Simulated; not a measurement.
# The gap of CsGeBr3 (R3m): a ladder of methods and an error budget, part 3 of 3

The study climbs from cheap functionals to G0W0 on CsGeBr3 (R3m) and then asks what each convergence step is worth.

Density functionals, hybrids, G0W0, plane waves, PAW. Known limits of the many-body steps: not at the basis limit; no spin-orbit coupling.

So far. Step 11 (G0W0, 4×4×4 mesh, 998 empty bands, screening to 180 eV): Against the run with 4×4×4 mesh, 352 empty bands, screening to 90 eV, the gap moves by +0.15 eV. Step 12 (G0W0@HSE06, 4×4×4 mesh, 998 empty bands, screening to …): Against the run with 4×4×4 mesh, 998 empty bands, screening to 180 eV on PBE, the gap moves by +0.40 eV, while the start moved by +0.61 eV.

In doubt: masses and optical values from hybrid runs of this build are listed as unsure (steps 12, 14), which bears on the screening that GW takes from such a start; the program warns that the response may not be converged on this k-mesh (step 9), which bears on dielectric and field responses.

### 13. G0W0@PBE, 4×4×4 mesh, 998 empty bands, screening to 180 eV, plasmon pole

A plasmon pole stands in for the full frequency dependence of the screening; this run shows what that costs in accuracy.

This step: G0W0 on PBE, plane waves, PAW.

File input.yaml:

```yaml
crystal:
  lattice:
    - [3.9692828316, 2.2916665113, 3.3349688208]
    - [-3.9692828316, 2.2916665113, 3.3349688208]
    - [0.0, -4.5833330226, 3.3349688208]
  atoms:
    - { symbol: Cs, position: [0.00130404, 0.00130404, 0.00130404] }
    - { symbol: Ge, position: [0.47708291, 0.47708291, 0.47708291] }
    - { symbol: Br, position: [0.02866813, 0.50547246, 0.50547246] }
    - { symbol: Br, position: [0.50547246, 0.50547246, 0.02866813] }
    - { symbol: Br, position: [0.50547246, 0.02866813, 0.50547246] }
kpoints:
  mp_grid: { grid: [4, 4, 4] }
hamiltonian:
  xc: pbe
scf:
  occupations: { method: fixed }
gw:
  n_empty_bands: 998
  ecut_chi: 180.0
  qp_bands: [v2, c2]
  qp_kpoints: band_edges
  screening: { model: godby_needs }
```

Launch:

```
> dft run input.yaml --threads 3 --pin off --max-ram 64512MiB --backend cuda --events-out ev --progress --plain --runs-dir out --devices 1 --max-vram 24GiB  # rebuilt from the run's record
```

Numbers of over 12 decimals in the logs are rounded to 6 here.

Output:

```text
GPUs: using 1 of 1 available (devices: 1).
[...]
GPU FFT provider: cuFFT
GPU libraries: cuBLAS 13.8.2, cuFFT 12.4.0, cuSOLVER 12.3.4
Crystal: 5 atoms, lattice volume = 182.015 Å³
Basis set: ecut = 420 eV, 3569 PW (Γ)
Bands: 27, of which v1, the nominal top of the filled ones, is band 22 counted from 1 (21 counted from 0)
Symmetry: 6 space group operations
[...]
k-points: 13 of 64 (time reversal used)
[...]
6    24      5.9021    -8.6910    -3.5950   -12.6258  0.7896     6.2428     6.2419  root
[...]
12    21      2.1643   -19.7570     2.5151   -15.9931  0.7732     0.8994     0.9155  root
    12    22      4.0210   -17.9240     0.6204   -16.5773  0.7812     3.2916     3.2948  root
    12    23      5.2329    -8.4956    -3.4419   -12.2568  0.7966     5.5530     5.5522  root
    12    24      5.4342    -8.1714    -3.4671   -11.9441  0.7949     5.7405     5.7398  root
[key lines of the parts left out:]
SCF converged after 6 iterations
Free energy (F): -18320.941530 eV
Fermi energy:    4.020976 eV
```

Elapsed: 48 s, on 1 × NVIDIA H100 80GB HBM3 (shared by 3 runs) with 3 threads of AMD EPYC 7R13 (Zen 3), shared host; peak memory 6.5 GiB; 94 s of CPU time.

This step gave:

```
bands summed                                 : 1020
plasmon-pole fit frequency                   : 18.26 eV
RPA ε∞ on this mesh (eigenvalues)            : 5.769, 5.769, 6.058
plane waves in the screening matrix          : 1009
G0W0 gap on the mesh                         : 2.257 eV
k of the valence top                         : -0.5, -0.5, -0.5
k of the conduction bottom                   : -0.5, -0.5, -0.5
starting gap on the mesh                     : 1.212 eV
least direct G0W0 gap on the computed points : 2.257 eV
```

Against the run with 4×4×4 mesh, 998 empty bands, screening to 180 eV, the gap moves by −0.011 eV.

### 14. G0W0@PBE0, 4×4×4 mesh, 998 empty bands, screening to 180 eV

This step: G0W0 on PBE0, plane waves, PAW.

input.yaml: that of step 13 with these lines changed.

```diff
@@ -14,3 +14,3 @@
 hamiltonian:
-  xc: pbe
+  xc: pbe0
 scf:
@@ -22,2 +22,2 @@
   qp_kpoints: band_edges
-  screening: { model: godby_needs }
+  screening: { model: contour_deformation }
```

Output:

```text
GPUs: using 1 of 1 available (devices: 1).
[...]
GPU FFT provider: cuFFT
GPU libraries: cuBLAS 13.8.2, cuFFT 12.4.0, cuSOLVER 12.3.4
Crystal: 5 atoms, lattice volume = 182.015 Å³
Basis set: ecut = 420 eV, 3569 PW (Γ)
Bands: 27, of which v1, the nominal top of the filled ones, is band 22 counted from 1 (21 counted from 0)
Symmetry: 6 space group operations
[...]
k-points: 13 of 64 (time reversal used)
[...]
3    23      8.1878    -8.7740    -3.7763   -12.5125  0.8025     8.1499     8.1499  root
     3    24      8.2725    -8.9649    -3.8482   -12.7742  0.7950     8.2335     8.2335  root
[...]
12    21      0.9436   -19.7600     1.9402   -17.2135  0.7927     0.3317     0.3373  root
    12    22      3.3346   -17.8718     0.3536   -17.0708  0.8094     2.8852     2.8872  root
    12    23      5.7951    -8.2606    -3.3019   -11.5404  0.8209     5.7730     5.7730  root
    12    24      5.9969    -7.8519    -3.3053   -11.1250  0.8192     5.9648     5.9648  root
[key lines of the parts left out:]
Free energy (F): -18331.126454 eV
Fermi energy:    3.334562 eV
```

It took 2.4 min on 1 × NVIDIA H100 80GB HBM3 (shared by 3 runs) with 3 threads; peak memory 4.5 GiB; 3.2 min of CPU time.

Numbers from this step:

- bands summed: 1020
- RPA ε∞ on this mesh (eigenvalues): 3.739, 3.781, 3.781
- plane waves in the screening matrix: 1009
- G0W0 gap on the mesh: 2.886 eV
- k of the valence top: -0.5, -0.5, -0.5
- k of the conduction bottom: -0.5, -0.5, -0.5
- starting gap on the mesh: 2.461 eV
- least direct G0W0 gap on the computed points: 2.886 eV

Against the run with 4×4×4 mesh, 998 empty bands, screening to 180 eV on HSE06, the gap moves by +0.22 eV, while the start moved by +0.64 eV.

### 15. The ladder

Times are wall times on 1 × NVIDIA H100 80GB HBM3 (shared by 3 runs) with 3 threads of AMD EPYC 7R13 (Zen 3), shared host, good to a factor of about two. G0W0 rows are gaps on the mesh, lowered by the amount that the mesh misses the start's edges, a rough step that assumes the same correction there.

| level | gap (eV) | least direct gap (eV) | time |
| --- | --- | --- | --- |
| PBE | 1.21 | 1.21 | 11 s |
| LDA | 1.12 | 1.12 | 3.3 s |
| PBE+SOC | 1.17 | 1.17 | 4.5 s |
| r2SCAN | 1.49 | 1.49 | 5.7 s |
| HSE06 | 1.82 | 1.82 | 39 s |
| PBE0 | 2.46 | 2.46 | 34 s |
| DDH-PBE0 | 2.22 | 2.22 | 57 s |
| G0W0@PBE (352 empty bands) | 2.12 | - | 11 s |
| G0W0@PBE (998 empty bands) | 2.27 | - | 59 s |
| G0W0@HSE06 (998 empty bands) | 2.67 | - | 2.4 min |
| G0W0@PBE (998 empty bands, plasmon pole) | 2.26 | - | 48 s |
| G0W0@PBE0 (998 empty bands) | 2.89 | - | 2.4 min |

### 16. Adding up the best estimate

| term | eV | running total (eV) |
| --- | --- | --- |
| G0W0 on the mesh, top rung | 2.269 | 2.269 |
| to the limit, by a line in one over the bands through the two top rungs | +0.085 | 2.354 |
| spin-orbit change, from PBE | −0.039 | 2.315 |

Changes that are not added in, each against a run with equal bands and cutoff:

| change | eV |
| --- | --- |
| start HSE06 | +0.40 |
| plasmon pole in place of full frequency | −0.01 |
| start PBE0 | +0.62 |

### 17. Outcome

```json
{
 "PBE gap": "1.21 eV, direct",
 "HSE06": "1.82 eV",
 "PBE0": "2.46 eV",
 "DDH-PBE0": "2.22 eV",
 "G0W0, top rung on the mesh": "2.27 eV",
 "best estimate, G0W0@PBE with spin-orbit change": "2.32 eV",
 "GW settings of the top rung": "4×4×4 mesh, 998 empty bands, screening to 180 eV",
 "known limits": "one-shot GW, static lattice; one k mesh, untested"
}
```

The best estimate for G0W0@PBE is 2.32 eV, direct on the mesh, against 1.17 eV at the start (both with spin-orbit coupling). The limit rests on the two highest rungs, unchecked by another pair. Of the changes left open the largest, +0.62 eV, comes from starting at PBE0. Among the functionals PBE0 comes nearest: +0.11 eV from the estimate without its spin-orbit term (2.35 eV). DDH-PBE0 is about as near. The RPA ε∞ on the GW mesh averages 5.9 against 4.9 from perturbation theory, which takes a denser mesh of its own: the GW mesh overstates the screening, which tends to leave the correction low. All runs took 9.7 min, 69 % of it in G0W0.

[Paths, hosts, dates, memory and timing lines, banners, echoed tables and standing remarks are left out of the program output.]

[Logs are printed without paths, hosts, clocks, repeated set-up lines and the standing remarks that a program may print on its own settings, such as how far it seeks lower states.]

[Runs of the session that timed out or met a known fault of the program may be left out.]

[Cells called generated may have been cut or substituted from an entry of the Crystallography Open Database or the Materials Project.]

[Hosts, paths, dates, database ids (printed as entryN), source tags and the programs' standing remarks are cut or masked in the printed files.]
